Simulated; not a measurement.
## Nb2CSe2 (model structure): what the settings do to the optical spectrum

Aim: to see which settings the spectrum of Nb2CSe2 (model structure) depends on, and what each costs. The structure is a model built here, which may or may not match a known phase.

Method: DFT, PBE, plane-wave PAW, default files, scalar-relativistic, independent-particle optical response without local fields.

### Step 1. The starting structure

The cell holds 5 atoms: 2 Nb, 2 Se and 1 C. Its edges and angles: a = 3.418 Å, b = 3.418 Å, c = 34.788 Å, α = 90.0°, β = 90.0°, γ = 60.0°. All S replaced by Se in a single layer of Nb2CS2. Vacuum lies along c. The height across the vacuum is the one that the program set for its solve, not the one typed.

### Step 2. Relaxation

Spectra hang on bond lengths, so the cell is first brought to its minimum.

This step: DFT, PBE, plane-wave PAW, default files, scalar-relativistic, relaxation.

Input file input.yaml:

```yaml
crystal:
  lattice:
    - [3.41797068, 0.0, 0.0]
    - [1.70898534, 2.96004944, 0.0]
    - [0.0, 0.0, 21.26276667]
  atoms:
    - { symbol: Nb, position: [0.33333333, 0.33333333, 0.44915454] }
    - { symbol: Nb, position: [0.66666667, 0.66666667, 0.55084546] }
    - { symbol: Se, position: [0.33333333, 0.33333333, 0.62919746] }
    - { symbol: Se, position: [0.66666667, 0.66666667, 0.37080254] }
    - { symbol: C, position: [0.0, 0.0, 0.5] }
  periodic: [true, true, false]
kpoints:
  mp_grid: { grid: [9, 9, 1] }
scf:
  occupations: { method: fermi_dirac, width: 0.05 }
hamiltonian:
  xc: pbe
  pseudopotentials: { kind: paw }
output:
  forces: true
  stress: true
relax:
  f_tol: 0.02
  max_steps: 50
  cell: {}
```

Run with:

```sh
$ dft run input.yaml --threads 4 --pin off --max-ram 8192MiB --backend cpu --events-out ev --progress --plain --runs-dir out
```

Numbers of over 12 decimals in the logs are rounded to 6 here.

The log of the run:

```text
[...]
cell:  # Å, volume = 333.1765 Å³
    - [3.325483, 0.0, 0]
    - [1.662741, 2.879953, 0]
    - [0, 0, 34.788382]
  atoms:
    - { symbol: Nb, position: [0.333333, 0.333333, 0.272196] }
    - { symbol: Nb, position: [0.666667, 0.666667, 0.339007] }
    - { symbol: Se, position: [0.333333, 0.333333, 0.391091] }
    - { symbol: Se, position: [0.666667, 0.666667, 0.220112] }
    - { symbol: C, position: [0, 0, 0.305602] }
[key lines of the parts left out:]
SCF converged after 7 iterations
Free energy (F): -20297.704820 eV
Fermi energy:    -5.074400 eV
P = ½ c Tr σ = -0.0267 N/m
```

Elapsed: 8.2 s, on 4 threads of Intel Xeon 6975P-C (Granite Rapids), shared host; peak memory 0.79 GiB.

With the open boundary the program solves in a cell lengthened to 34.8 Å along the normal; volumes below are of that cell.

Relaxation path:

| step | energy less that of the first step (eV) | largest force component (eV/Å) | volume (Å³) |
| --- | --- | --- | --- |
| 1 | 0.0000 | 1.5498 | 351.97 |
| 2 | -0.3071 | 0.1066 | 346.26 |
| 3 | -0.3550 | 0.1175 | 337.92 |
| 4 | -0.3637 | 0.0425 | 332.85 |
| 5 | -0.3637 | 0.0009 | 333.18 |
| 6* | -0.3620 | 0.0008 | 333.18 |

Relaxation steps marked * repeat the geometry before them on a plane-wave basis chosen anew for their cell, so energy and pressure can jump there.

Forces are held to the 12 operations that the run works with; a distortion that breaks them can't arise in this run.

| cell as run | before | after | change |
| --- | --- | --- | --- |
| a (Å) | 3.418 | 3.325 | -2.7 % |
| b (Å) | 3.418 | 3.325 | -2.7 % |

The atoms that moved most (Å, along periodic axes as changes of fractional coordinates times the final cell, across vacuum about the mean position):

| atom | dx | dy | dz | length |
| --- | --- | --- | --- | --- |
| Se4 | 0.000 | 0.000 | -0.227 | 0.227 |
| Se3 | 0.000 | 0.000 | 0.227 | 0.227 |
| Nb2 | 0.000 | 0.000 | 0.081 | 0.081 |
| Nb1 | 0.000 | 0.000 | -0.081 | 0.081 |

Final coordinates:

```xyz
5
Lattice="3.3255 0.0000 0.0000 1.6627 2.8800 0.0000 0.0000 0.0000 34.7884" Properties=species:S:1:pos:R:3
Nb    1.6627    0.9600    9.4693
Nb    3.3255    1.9200   11.7935
Se    1.6627    0.9600   13.6054
Se    3.3255    1.9200    7.6573
C     0.0000    0.0000   10.6314
```

The relaxation ends with a largest force component of 7.9e-4 eV/Å.

### Step 3. Spectrum

The spectrum is a sum over vertical transitions between filled and empty bands at the fixed density, so many empty bands are needed.

This step: DFT, PBE, plane-wave PAW, default files, scalar-relativistic, independent-particle optical response without local fields.

Input file input.yaml:

```yaml
crystal:
  lattice:
    - [3.3254829295, 0.0, 0.0]
    - [1.6627414647, 2.8799526968, 0.0]
    - [0.0, 0.0, 20.95]
  atoms:
    - { symbol: Nb, position: [0.3333333333, 0.3333333333, 0.4445292573] }
    - { symbol: Nb, position: [0.6666666667, 0.6666666667, 0.5554707427] }
    - { symbol: Se, position: [0.3333333333, 0.3333333333, 0.6419596905] }
    - { symbol: Se, position: [0.6666666667, 0.6666666667, 0.3580403095] }
    - { symbol: C, position: [0.0, 0.0, 0.5] }
kpoints:
  mp_grid: { grid: [12, 12, 1] }
scf:
  occupations: { method: fermi_dirac, width: 0.05 }
hamiltonian:
  xc: pbe
  pseudopotentials: { kind: paw }
output:
  optics:
    e_range: [0, 20]
    de: 0.05
    sigma: 0.1
    drude_damping: 0.03
    nscf_kmesh: { grid: [18, 18, 1] }
    bands: { spectra_wanted_up_to: 20 }
```

The log of the run:

```text
[...]
Crystal: 5 atoms, lattice volume = 200.643 Å³
Basis set: ecut = 420 eV, 3983 PW (Γ)
Bands: 38, of which v1, the nominal top of the filled ones, is band 31 counted from 1 (30 counted from 0)
[...]
k-points: 19 of 144
[...]
SCF 1 converged in 10 iterations: F = -20297.700562 eV  dr2 = 8.65e-12
[...]
SCF converged after 10 iterations
Free energy (F): -20297.700562 eV
[...]
Fermi energy:    2.883573 eV
[...]
(head of the table of spectra)
# intraband_term = drude
# n_periodic_directions = 2
# eps1_interband_at_0(xx yy zz xy xz yz) = 30.221154 30.221154 7.736407 0.000000 0.000000 -0.000000
# eps1_interband_at_0_completed(xx yy zz) = 30.237696 30.237696 7.753256
# k_sum = mesh_cells
# eps2_relative_error = 0.0011
# drude_weight_relative_error = 0.0022
# eps1_interband_at_0_relative_error = 0.0083
# f_sum_interband_n_eff(xx yy zz) = 36.745814 36.745814 37.433836
# f_sum_interband_n_eff_momentum_only(xx yy zz) = 34.321356 34.321356 34.955856
# fermi_ev = 2.912981
# fermi_mp_grid = 18 18 1
# fermi_mp_shift = 0 0 0
# occupation_method = fermi_dirac
# smearing_width_ev = 5e-2
# drude_damping_ev = 3e-2
# drude_plasma_energy_squared_ev2(xx yy zz xy xz yz) = 5.443535 5.443535 0.000000 0.000000 0.000000 0.000000
# drude_plasma_energy_ev(xx yy zz) = 2.333138 2.333138 0.000000
# f_sum_intraband_n_eff(xx yy zz) = 0.792119 0.792119 0.000000
# f_sum_n_eff(xx yy zz) = 37.537933 37.537933 37.433836 of n_electrons = 62.000000
```

Wall time 36 s (4 threads); peak memory 1.8 GiB.

Read-outs, printed or worked out from the files:

* strongest absorbance peak: 3.461 eV
* peak absorbance: 23.20 %
* bands summed: 113
* spectra valid up to: 27.84 eV
* program's estimate of the k-sum error in Im epsilon: 0.11 %
* electrons in the f-sum: 37.54

The absorbance of the free sheet, E ∥ x or y has structure finer than the step of the table below, so its rows give means over 0.5 eV, whole bins alone (the curve runs from 0.3 to 20 eV). Peaks (eV: height): 3.45: 23.2, 4.65: 22.5, 5.85: 18.1, 6.55: 21.8, 7.30: 19.9, 8.85: 19.0, 10.40: 19.6.

The absorbance of the free sheet, E ∥ x or y by photon energy; means over each step:

| photon energy (eV) | absorbance of the free sheet, E ∥ x or y (%) |
| --- | --- |
| 1.0 | 12.7 |
| 1.5 | 9.67 |
| 2.0 | 6.95 |
| 2.5 | 11.9 |
| 3.0 | 13.6 |
| 3.5 | 20.4 |
| 4.0 | 19.2 |
| 4.5 | 20.4 |
| 5.0 | 18.3 |
| 5.5 | 16.8 |
| 6.0 | 15.2 |
| 6.5 | 17.5 |
| 7.0 | 16.9 |
| 7.5 | 17.8 |
| 8.0 | 14.3 |
| 8.5 | 16.4 |
| 9.0 | 17.5 |
| 9.5 | 16.6 |
| 10.0 | 15.5 |
| 10.5 | 18.2 |
| 11.0 | 13.5 |
| 11.5 | 13.1 |
| 12.0 | 11.8 |
| 12.5 | 11.2 |
| 13.0 | 12.0 |
| 13.5 | 10.6 |
| 14.0 | 10.0 |
| 14.5 | 9.56 |
| 15.0 | 8.04 |
| 15.5 | 8.48 |
| 16.0 | 6.67 |
| 16.5 | 6.07 |
| 17.0 | 5.54 |
| 17.5 | 5.92 |
| 18.0 | 5.23 |
| 18.5 | 4.56 |
| 19.0 | 3.99 |
| 19.5 | 4.05 |

### Step 4. Spin-orbit coupling

Spin-orbit coupling splits p, d and f bands, most on heavy atoms, and doubles the states to solve for.

This step: DFT, PBE, plane-wave PAW, default files, with spin-orbit coupling, independent-particle optical response without local fields.

Edit input.yaml of step 3 so:

```diff
@@ -17,3 +17,6 @@
   xc: pbe
-  pseudopotentials: { kind: paw }
+  pseudopotentials: { kind: paw_fr }
+magnetization:
+  noncollinear: true
+  spin_orbit: true
 output:
```

The log of the run:

```text
[...]
Crystal: 5 atoms, lattice volume = 200.643 Å³
Basis set: ecut = 420 eV, 3983 PW (Γ)
Bands: 76, of which v1, the nominal top of the filled ones, is band 62 counted from 1 (61 counted from 0)
[...]
k-points: 19 of 144
[...]
SCF 1 converged in 13 iterations: F = -20300.035482 eV  dr2 = 7.21e-13
[...]
SCF converged after 13 iterations
Magnetization: |M| = 0.0000 μB,  M = (+0.0000, +0.0000, +0.0000) μB
[...]
Free energy (F): -20300.035482 eV
[...]
Fermi energy:    2.889091 eV
[...]
(head of the table of spectra)
# intraband_term = drude
# n_periodic_directions = 2
[...]
# eps1_interband_at_0_completed(xx yy zz) = 30.535763 30.535763 7.756820
# k_sum = mesh_cells
# eps2_relative_error = 0.0011
# drude_weight_relative_error = 0.0020
# eps1_interband_at_0_relative_error = 0.0090
# f_sum_interband_n_eff(xx yy zz) = 36.732078 36.732078 37.406401
# f_sum_interband_n_eff_momentum_only(xx yy zz) = 34.313978 34.313978 34.936274
# fermi_ev = 2.919186
# fermi_mp_grid = 18 18 1
# fermi_mp_shift = 0 0 0
# occupation_method = fermi_dirac
# smearing_width_ev = 5e-2
# drude_damping_ev = 3e-2
[...]
# drude_plasma_energy_ev(xx yy zz) = 2.312611 2.312611 0.000000
# f_sum_intraband_n_eff(xx yy zz) = 0.778242 0.778242 0.000000
# f_sum_n_eff(xx yy zz) = 37.510320 37.510320 37.406401 of n_electrons = 62.000000
```

It took 9 min on 4 threads; peak memory 3.9 GiB.

Read-outs, printed or worked out from the files:

```
strongest absorbance peak : 3.455 eV
peak absorbance           : 22.73 %
bands summed              : 225
spectra valid up to       : 27.83 eV
electrons in the f-sum    : 37.51
```

The absorbance of the free sheet has structure finer than the step of the table below, so its rows give means over 0.5 eV, whole bins alone (the curve runs from 0.3 to 20 eV). Peaks (eV: height): base run 3.45: 23.2, 4.65: 22.5, 5.85: 18.1, 6.55: 21.8, 7.30: 19.9, 8.85: 19.0, 10.40: 19.6; spin-orbit coupling 3.45: 22.7, 4.70: 22.3, 5.85: 18.1, 6.60: 21.5, 7.25: 20.1, 8.85: 18.8, 10.40: 19.4.

The runs together. The absorbance of the free sheet by photon energy; means over each step:

| photon energy (eV) | base run (%) | spin-orbit coupling (%) |
| --- | --- | --- |
| 1.0 | 12.7 | 12.8 |
| 1.5 | 9.67 | 9.15 |
| 2.0 | 6.95 | 7.45 |
| 2.5 | 11.9 | 11.9 |
| 3.0 | 13.6 | 13.7 |
| 3.5 | 20.4 | 20.3 |
| 4.0 | 19.2 | 19.1 |
| 4.5 | 20.4 | 20.1 |
| 5.0 | 18.3 | 18.5 |
| 5.5 | 16.8 | 16.7 |
| 6.0 | 15.2 | 15.4 |
| 6.5 | 17.5 | 17.5 |
| 7.0 | 16.9 | 17.0 |
| 7.5 | 17.8 | 17.6 |
| 8.0 | 14.3 | 14.6 |
| 8.5 | 16.4 | 16.3 |
| 9.0 | 17.5 | 17.6 |
| 9.5 | 16.6 | 16.6 |
| 10.0 | 15.5 | 15.5 |
| 10.5 | 18.2 | 18.1 |
| 11.0 | 13.5 | 13.6 |
| 11.5 | 13.1 | 13.1 |
| 12.0 | 11.8 | 11.9 |
| 12.5 | 11.2 | 11.3 |
| 13.0 | 12.0 | 12.0 |
| 13.5 | 10.6 | 10.6 |
| 14.0 | 10.0 | 10.0 |
| 14.5 | 9.56 | 9.49 |
| 15.0 | 8.04 | 8.13 |
| 15.5 | 8.48 | 8.48 |
| 16.0 | 6.67 | 6.70 |
| 16.5 | 6.07 | 6.08 |
| 17.0 | 5.54 | 5.54 |
| 17.5 | 5.92 | 5.93 |
| 18.0 | 5.23 | 5.26 |
| 18.5 | 4.56 | 4.56 |
| 19.0 | 3.99 | 4.01 |
| 19.5 | 4.05 | 4.05 |

The strongest peak hardly moves (3.461 to 3.455 eV), at 15 times the base run's time.

### Step 5. Functional r2SCAN

r2SCAN is a meta-GGA; through the kinetic-energy density it tends to open gaps somewhat over a GGA.

This step: DFT, r2SCAN, plane-wave PAW, default files, scalar-relativistic, independent-particle optical response without local fields.

Edit input.yaml of step 4 so:

```diff
@@ -16,7 +16,4 @@
 hamiltonian:
-  xc: pbe
-  pseudopotentials: { kind: paw_fr }
-magnetization:
-  noncollinear: true
-  spin_orbit: true
+  xc: r2scan
+  pseudopotentials: { kind: paw }
 output:
```

The log of the run:

```text
[...]
Crystal: 5 atoms, lattice volume = 200.643 Å³
Basis set: ecut = 500 eV, 5009 PW (Γ), exchange–correlation on 100×100×640 points (64 copies of the dense FFT grid, shifted against one another)
Bands: 38, of which v1, the nominal top of the filled ones, is band 31 counted from 1 (30 counted from 0)
[...]
k-points: 19 of 144
[...]
SCF 1 converged in 12 iterations: F = -20339.656982 eV  dr2 = 2.32e-12
[...]
SCF converged after 12 iterations
Free energy (F): -20339.656982 eV
[...]
Fermi energy:    2.760961 eV
[...]
(head of the table of spectra)
# intraband_term = drude
# n_periodic_directions = 2
[...]
# eps1_interband_at_0_completed(xx yy zz) = 27.088100 27.088100 7.219871
# k_sum = mesh_cells
# eps2_relative_error = 0.0013
# drude_weight_relative_error = 0.0024
# eps1_interband_at_0_relative_error = 0.0037
# f_sum_interband_n_eff(xx yy zz) = 38.363168 38.363168 39.125041
# f_sum_interband_n_eff_momentum_only(xx yy zz) = 32.653376 32.653376 33.275487
# fermi_ev = 2.791474
# fermi_mp_grid = 18 18 1
# fermi_mp_shift = 0 0 0
# occupation_method = fermi_dirac
# smearing_width_ev = 5e-2
# drude_damping_ev = 3e-2
[...]
# drude_plasma_energy_ev(xx yy zz) = 2.409128 2.409128 0.000000
# f_sum_intraband_n_eff(xx yy zz) = 0.844558 0.844558 0.000000
# f_sum_n_eff(xx yy zz) = 39.207726 39.207726 39.125041 of n_electrons = 62.000000
```

It took 67 s on 4 threads; peak memory 2.2 GiB.

Read-outs, printed or worked out from the files:

| Quantity | Value |
| --- | --- |
| strongest absorbance peak | 4.944 eV |
| peak absorbance | 22.89 % |
| bands summed | 113 |
| spectra valid up to | 28.79 eV |
| program's estimate of the k-sum error in Im epsilon | 0.13 % |
| electrons in the f-sum | 39.21 |

The absorbance of the free sheet has structure finer than the step of the table below, so its rows give means over 0.5 eV, whole bins alone (the curve runs from 0.3 to 20 eV). Peaks (eV: height): base run 3.45: 23.2, 4.65: 22.5, 5.85: 18.1, 6.55: 21.8, 7.30: 19.9, 8.85: 19.0, 10.40: 19.6; functional r2SCAN 3.80: 20.6, 4.95: 22.9, 6.25: 17.5, 6.95: 21.0, 7.60: 19.5, 9.35: 18.1, 11.20: 20.1.

The runs together. The absorbance of the free sheet by photon energy; means over each step:

| photon energy (eV) | base run (%) | functional r2SCAN (%) |
| --- | --- | --- |
| 1.0 | 12.7 | 13.7 |
| 1.5 | 9.67 | 8.91 |
| 2.0 | 6.95 | 6.27 |
| 2.5 | 11.9 | 8.91 |
| 3.0 | 13.6 | 13.0 |
| 3.5 | 20.4 | 16.0 |
| 4.0 | 19.2 | 19.3 |
| 4.5 | 20.4 | 19.3 |
| 5.0 | 18.3 | 20.6 |
| 5.5 | 16.8 | 17.5 |
| 6.0 | 15.2 | 15.9 |
| 6.5 | 17.5 | 14.0 |
| 7.0 | 16.9 | 17.7 |
| 7.5 | 17.8 | 17.4 |
| 8.0 | 14.3 | 16.1 |
| 8.5 | 16.4 | 14.3 |
| 9.0 | 17.5 | 15.6 |
| 9.5 | 16.6 | 17.1 |
| 10.0 | 15.5 | 16.8 |
| 10.5 | 18.2 | 15.1 |
| 11.0 | 13.5 | 18.1 |
| 11.5 | 13.1 | 16.3 |
| 12.0 | 11.8 | 13.2 |
| 12.5 | 11.2 | 13.2 |
| 13.0 | 12.0 | 11.6 |
| 13.5 | 10.6 | 12.4 |
| 14.0 | 10.0 | 11.7 |
| 14.5 | 9.56 | 11.5 |
| 15.0 | 8.04 | 10.2 |
| 15.5 | 8.48 | 8.82 |
| 16.0 | 6.67 | 9.17 |
| 16.5 | 6.07 | 7.92 |
| 17.0 | 5.54 | 6.59 |
| 17.5 | 5.92 | 6.03 |
| 18.0 | 5.23 | 5.96 |
| 18.5 | 4.56 | 6.06 |
| 19.0 | 3.99 | 5.37 |
| 19.5 | 4.05 | 4.75 |

The strongest peak goes from 3.46 to 4.94 eV, at 1.9 times the base run's time.

### Step 6. One more variant

In this try the input is made faulty on purpose, to show what that does.

This step: DFT, PBE, plane-wave PAW, default files, scalar-relativistic, independent-particle optical response without local fields.

input.yaml, the sections that differ from step 5:

```yaml
crystal:
  lattice:
    - [3.3254829295, 0.0, 0.0]
    - [1.6627414647, 2.8799526968, 0.0]
    - [0.0, 0.0, 20.95]
  atoms:
    - { symbol: Nb, position: [0.3333333333, 0.3333333333, 0.4445292573], spin: 2.0 }
    - { symbol: Nb, position: [0.6666666667, 0.6666666667, 0.5554707427] }
    - { symbol: Se, position: [0.3333333333, 0.3333333333, 0.6419596905] }
    - { symbol: Se, position: [0.6666666667, 0.6666666667, 0.3580403095] }
    - { symbol: C, position: [0.0, 0.0, 0.5] }
scf:
  occupations: { method: fermi_dirac, width: 0.05 }
  max_iter: 50
hamiltonian:
  xc: pbe
  pseudopotentials: { kind: paw }
# kpoints, output: as in step 5
```

The log of the run:

```text
Error: inconsistent input (magnetization.spin_polarized): false but per-atom `spin:`, `per_species`, `initial_magnetization`, `magnetic_field`, or `spin_locking` is set
```

Run time: 0.02 s. Hardware: 4 threads; peak memory 0.037 GiB.

The run ended with an error.

The program's message: “Error: inconsistent input (magnetization.spin_polarized): false but per-atom `spin:`, `per_species`, `initial_magnetization`, `magnetic_field`, or `spin_locking` is set”

The change that led to it: crystal.atoms[0].spin = 2.0.

The base run's input doesn't have this fault.

(Continued in part 2 of 2.)

[Logs are printed without paths, hosts, clocks, repeated set-up lines and the standing remarks that a program may print on its own settings, such as how far it seeks lower states.]

[Hosts, paths, dates, database ids (printed as entryN), source tags and the programs' standing remarks are cut or masked in the printed files.]
